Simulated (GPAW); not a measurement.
# Dielectric function and optical constants of SnTe, part 2 of 2

Aim: the dielectric function of SnTe, and the optical constants that follow from it. The cell comes from an older database entry, whose edges can differ from later determinations, mostly by under a per cent.

GPAW 26.7.0; DFT, PBE, plane-wave PAW (GPAW data sets), scalar-relativistic, RPA, optical limit.

So far. Step 2 (Ground state): The gap, 0.11 eV, is so small that the occupations stay smeared, and the carriers that the smearing makes get a Drude term.

The database entry behind the starting cell differs from later determinations by our own check (about 0.3 % short), so it need not match the best structure at ambient conditions.

## 4. Dielectric function, RPA

Transitions between filled and empty bands, summed over the zone, give the optical response, so mesh, band count and broadening shape it.

The induced potential is part of this response.

This step: DFT, PBE, plane-wave PAW (GPAW data sets), scalar-relativistic, RPA, optical limit (GPAW 26.7.0).

Input file df.py:

```python
from gpaw.response.df import DielectricFunction

df = DielectricFunction('full.gpw', frequencies={'type': 'nonlinear', 'domega0': 0.03, 'omega2': 8},
                        ecut=60,
                        eta=0.1,
                        nbands=41,
                        rate=0.1,
                        txt='df.txt')
for direction in ['x']:
    df.get_dielectric_function(xc='RPA', direction=direction, filename=f'df_{direction}.csv')
```

Started as:

```console
$ OMP_NUM_THREADS=1 python df.py
```

The log of the run:

```text
Using integrator: PointIntegrator
NonLinearFrequencyDescriptor(from 0.000 to 53.065 eV, 473 points)
Nonperiodic BCs:  [False False False]
Using integrator: PointIntegrator
NonLinearFrequencyDescriptor(from 0.000 to 53.065 eV, 473 points)
Nonperiodic BCs:  [False False False]
Using integrator: PointIntegrator

Calculating chi0 body with:
    Ground state adapter containing:
    Number of spins: 1
    Number of kpoints: 1000
    Number of irreducible kpoints: 47
    Number of completely occupied states: 9
    Number of partially occupied states: 13

    Linear response parametrization:
    q_c: [0.0, 0.0, 0.0]
    Number of frequency points: 473
    Planewave cutoff: 60.0
    Number of bands: 41
    Number of planewaves: 59
    Broadening (eta): 0.1

Integrating chi0 body.

Symmetries of q_c:
    Direct symmetries (Uq -> q): 48
    Indirect symmetries (TUq -> q): 0
In total 48 allowed symmetries.

47 groups of equivalent kpoints. 95.3% reduction.

Integral kind: spectral function

Calculating chi0 optical extensions with:
    Ground state adapter containing:
    Number of spins: 1
    Number of kpoints: 1000
    Number of irreducible kpoints: 47
    Number of completely occupied states: 9
    Number of partially occupied states: 13

    Linear response parametrization:
    Number of frequency points: 473
    Planewave cutoff: 60.0
    Number of bands: 41
    Number of planewaves: 59
    Broadening (eta): 0.1
Integrating chi0 head and wings.

Symmetries of q_c:
    Direct symmetries (Uq -> q): 48
    Indirect symmetries (TUq -> q): 0
In total 48 allowed symmetries.

47 groups of equivalent kpoints. 95.3% reduction.

Integral kind: spectral function wings

Calculating drude chi0 with:
    Number of frequency points:473
    Plasma frequency decay rate: 0.1 eV

    Ground state adapter containing:
    Number of spins: 1
    Number of kpoints: 1000
    Number of irreducible kpoints: 47
    Number of completely occupied states: 9
    Number of partially occupied states: 13

Symmetries of q_c:
    Direct symmetries (Uq -> q): 48
    Indirect symmetries (TUq -> q): 0
In total 48 allowed symmetries.

47 groups of equivalent kpoints. 95.3% reduction.

Integral kind: intraband
Plasma frequency:
[[0.13-0.j 0.  +0.j 0.  +0.j]
 [0.  +0.j 0.13-0.j 0.  +0.j]
 [0.  +0.j 0.  +0.j 0.13-0.j]]
```

The job ended after 14 s (1 thread of Arm Neoverse V2, shared host; peak memory 0.3 GiB).

Numbers from this step:

| Property | Result |
| --- | --- |
| centre of weight of the strongest loss peak in the window | 14.76 eV |

The Im ε, E ∥ x has structure finer than the step of the table below, so its rows give means over 0.5 eV, whole bins alone (the curve runs from 0.305 to 21.9 eV). Peaks (eV: height): 0.91: 80.5, 1.70: 93.9.

Sum at mesh points, not converged in k. Im ε, E ∥ x against photon energy; means over each step:

| photon energy (eV) | Im ε, E ∥ x |
| --- | --- |
| 1.0 | 57.5 |
| 1.5 | 62.7 |
| 2.0 | 42.8 |
| 2.5 | 18.9 |
| 3.0 | 11.8 |
| 3.5 | 6.38 |
| 4.0 | 3.89 |
| 4.5 | 2.32 |
| 5.0 | 2.38 |
| 5.5 | 3.82 |
| 6.0 | 3.85 |
| 6.5 | 4.04 |
| 7.0 | 3.66 |
| 7.5 | 2.69 |
| 8.0 | 1.94 |
| 8.5 | 1.65 |
| 9.0 | 1.41 |
| 9.5 | 1.22 |
| 10.0 | 0.997 |
| 10.5 | 0.962 |
| 11.0 | 0.716 |
| 11.5 | 0.744 |
| 12.0 | 0.581 |
| 12.5 | 0.493 |
| 13.0 | 0.560 |
| 13.5 | 0.394 |
| 14.0 | 0.316 |
| 14.5 | 0.320 |
| 15.0 | 0.274 |
| 15.5 | 0.270 |
| 16.0 | 0.278 |
| 16.5 | 0.292 |
| 17.0 | 0.370 |
| 17.5 | 0.240 |
| 18.0 | 0.240 |
| 18.5 | 0.242 |
| 19.0 | 0.202 |
| 19.5 | 0.202 |
| 20.0 | 0.181 |
| 20.5 | 0.173 |
| 21.0 | 0.162 |
| 21.5 | 0.170 |

Values under 1 per cm are given as 1; sum at mesh points, not converged in k. Absorption coefficient, E ∥ x against photon energy:

| photon energy (eV) | absorption coefficient, E ∥ x (1/cm) |
| --- | --- |
| 0.492 | 54822 |
| 1.010 | 5.0e5 |
| 1.486 | 5.5e5 |
| 1.985 | 1.3e6 |
| 2.508 | 1.2e6 |
| 3.018 | 1.1e6 |
| 3.510 | 1.3e6 |
| 3.980 | 1.2e6 |
| 4.516 | 9.1e5 |
| 4.981 | 8.7e5 |
| 5.515 | 8.6e5 |
| 6.021 | 1.0e6 |
| 6.494 | 1.1e6 |
| 6.985 | 1.3e6 |
| 7.496 | 1.3e6 |
| 8.026 | 1.4e6 |
| 8.516 | 1.2e6 |
| 9.023 | 1.3e6 |
| 9.483 | 1.2e6 |
| 10.026 | 1.2e6 |
| 10.519 | 1.2e6 |
| 11.029 | 1.0e6 |
| 11.479 | 1.1e6 |
| 12.023 | 9.6e5 |
| 12.504 | 8.8e5 |
| 13.000 | 9.5e5 |
| 13.512 | 8.1e5 |
| 14.040 | 6.4e5 |
| 14.493 | 6.0e5 |
| 14.960 | 4.7e5 |
| 15.536 | 4.2e5 |
| 16.031 | 4.1e5 |
| 16.541 | 4.1e5 |
| 16.959 | 5.5e5 |
| 17.496 | 3.7e5 |
| 18.049 | 3.3e5 |
| 18.504 | 3.8e5 |
| 18.969 | 2.9e5 |
| 19.447 | 2.8e5 |
| 20.061 | 2.6e5 |
| 20.438 | 2.4e5 |
| 20.953 | 2.1e5 |
| 21.482 | 2.4e5 |

The loss function −Im 1/ε at q → 0, E ∥ x has structure finer than the step of the table below, so its rows give means over 0.5 eV, whole bins alone (the curve runs from 0.305 to 21.9 eV). Peaks (eV: height): 12.67: 1.78, 14.96: 3.70, 17.17: 2.19.

Sum at mesh points, not converged in k. Table of loss function −Im 1/ε at q → 0, E ∥ x by energy loss; means over each step:

energy loss (eV), loss function −Im 1/ε at q → 0, E ∥ x and a bar:
```
      1.0       0.01 
      1.5       0.01 
      2.0       0.02 
      2.5       0.03 
      3.0       0.04 
      3.5       0.04 
      4.0       0.06 
      4.5       0.11 #
      5.0       0.23 ##
      5.5       0.25 ##
      6.0       0.23 ##
      6.5       0.22 ##
      7.0       0.18 ##
      7.5       0.22 ##
      8.0       0.20 ##
      8.5       0.32 ###
      9.0       0.31 ###
      9.5       0.39 ###
     10.0       0.46 ####
     10.5       0.53 #####
     11.0       0.69 ######
     11.5       0.77 #######
     12.0       0.95 #########
     12.5       1.38 ############
     13.0       1.33 ############
     13.5       1.89 #################
     14.0       2.80 #########################
     14.5       3.12 ############################
     15.0       3.30 ##############################
     15.5       2.61 ########################
     16.0       2.07 ###################
     16.5       1.61 ###############
     17.0       1.70 ###############
     17.5       1.76 ################
     18.0       1.23 ###########
     18.5       1.22 ###########
     19.0       0.90 ########
     19.5       0.81 #######
     20.0       0.66 ######
     20.5       0.56 #####
     21.0       0.45 ####
     21.5       0.41 ####
```

The Im ε, E ∥ x has structure finer than the step of the table below, so its rows give means over 1 eV, whole bins alone (the curve runs from 0.305 to 21.9 eV). Peaks (eV: height): without local fields 0.9: 86.3, 1.7: 102; with local fields 0.9: 80.5, 1.7: 93.9.

Sum at mesh points, not converged in k. Table of Im ε, E ∥ x by photon energy; means over each step:

| photon energy (eV) | without local fields | with local fields |
| --- | --- | --- |
| 1 | 53.1 | 49.3 |
| 2 | 48.3 | 46.6 |
| 3 | 11.8 | 11.8 |
| 4 | 3.53 | 3.50 |
| 5 | 3.25 | 2.64 |
| 6 | 5.32 | 3.92 |
| 7 | 4.29 | 3.62 |
| 8 | 2.29 | 2.02 |
| 9 | 1.58 | 1.47 |
| 10 | 1.04 | 1.04 |
| 11 | 0.748 | 0.785 |
| 12 | 0.549 | 0.587 |
| 13 | 0.491 | 0.502 |
| 14 | 0.356 | 0.333 |
| 15 | 0.317 | 0.284 |
| 16 | 0.279 | 0.279 |
| 17 | 0.221 | 0.324 |
| 18 | 0.156 | 0.240 |
| 19 | 0.133 | 0.207 |
| 20 | 0.119 | 0.184 |
| 21 | 0.107 | 0.167 |

Sum at mesh points, not converged in k. Reflectivity at normal incidence, E ∥ x against photon energy; read off at these points:

photon energy (eV), reflectivity at normal incidence, E ∥ x (%) and a bar:
```
     0.50       61.1 ######################
     0.91       69.8 #########################
     1.00       67.9 ########################
     1.50       63.9 #######################
     2.00       80.3 #############################
     2.50       77.2 ############################
     3.00       69.2 #########################
     3.50       81.1 #############################
     3.59       82.9 ##############################
     4.00       74.5 ###########################
     4.20       77.3 ############################
     4.50       65.1 #######################
     5.00       53.4 ###################
     5.50       31.1 ###########
     6.00       35.6 #############
     6.50       34.7 ############
     7.00       47.1 #################
     7.50       48.4 #################
     8.00       58.8 #####################
     8.15       60.8 ######################
     8.50       42.7 ###############
     9.00       52.1 ###################
     9.50       48.1 #################
    10.00       50.6 ##################
    10.50       43.9 ################
    11.00       46.0 ################
    11.50       43.5 ###############
    12.00       44.2 ################
    12.50       42.8 ###############
    13.00       34.7 ############
    13.50       37.5 #############
    14.00       36.1 #############
    14.50       23.6 ########
    15.00       20.2 #######
    15.50       14.0 #####
    16.00       11.3 ####
    16.50        8.3 ##
    17.00        8.8 ###
    17.50        9.7 ###
    18.00        6.3 ##
    18.50        6.5 ##
    19.00        4.5 #
    19.50        3.9 #
    20.00        3.2 #
    20.50        2.7 
    21.00        2.1 
    21.50        1.7
```

Optical constants at common wavelengths, from n + ik = √ε:

| wavelength (nm) | n | k | R (%) | 1/α |
| --- | --- | --- | --- | --- |
| 800 | 7.36 | 4.132 | 66.1 | 15 nm |
| 633 | 2.81 | 6.741 | 81.3 | 7.5 nm |
| 532 | 2.51 | 4.844 | 71.9 | 8.7 nm |
| 450 | 1.56 | 4.120 | 73.4 | 8.7 nm |
| 365 | 1.18 | 3.760 | 75.1 | 7.7 nm |
| 248 | 0.66 | 1.702 | 53.4 | 12 nm |
| 193 | 1.20 | 1.548 | 33.6 | 9.9 nm |

In reflection the computed colour is light grey: x = 0.319, y = 0.330, luminous reflectivity 75 %.

## 5. Results

```yaml
centre_of_weight_of_the_strongest_loss_peak_in_the_window_first_axis: 14.8 eV
```

In words: At this level (PBE, RPA) SnTe is a semimetal or has a tiny gap, with few carriers whose number hangs on mesh and smearing,. The mesh is too coarse to trust the carriers' weight, the reflectivity or the colour to better than tens of per cent. In reflection the computed colour is light grey: x = 0.319, y = 0.330, luminous reflectivity 75 %. The carriers' damping of 0.1 eV is typed, not computed; it shapes the response at the lowest energies. Spin-orbit coupling is left out although heavy atoms are present. The gap is so small that the smearing puts carriers across it; at a true gap they would be absent, and excitons are missing too. GPAW's carrier term has the form −ωp²/(ω + i·rate)², which damps like twice the rate and fails at low energy, so the curves leave the lowest energies out. The sum runs over mesh points 0.17 Å⁻¹ apart with no interpolation, so peaks are partly noise of the mesh, and the Drude plasma energy, a sum over the Fermi surface, isn't converged.

[Machine, clock and banner lines and Python warnings are left out of the logs.]

[Logs are printed without paths, hosts, clocks, repeated set-up lines and the standing remarks that a program may print on its own settings, such as how far it seeks lower states.]

[Hosts, paths, dates, database ids (printed as entryN), source tags and the programs' standing remarks are cut or masked in the printed files.]
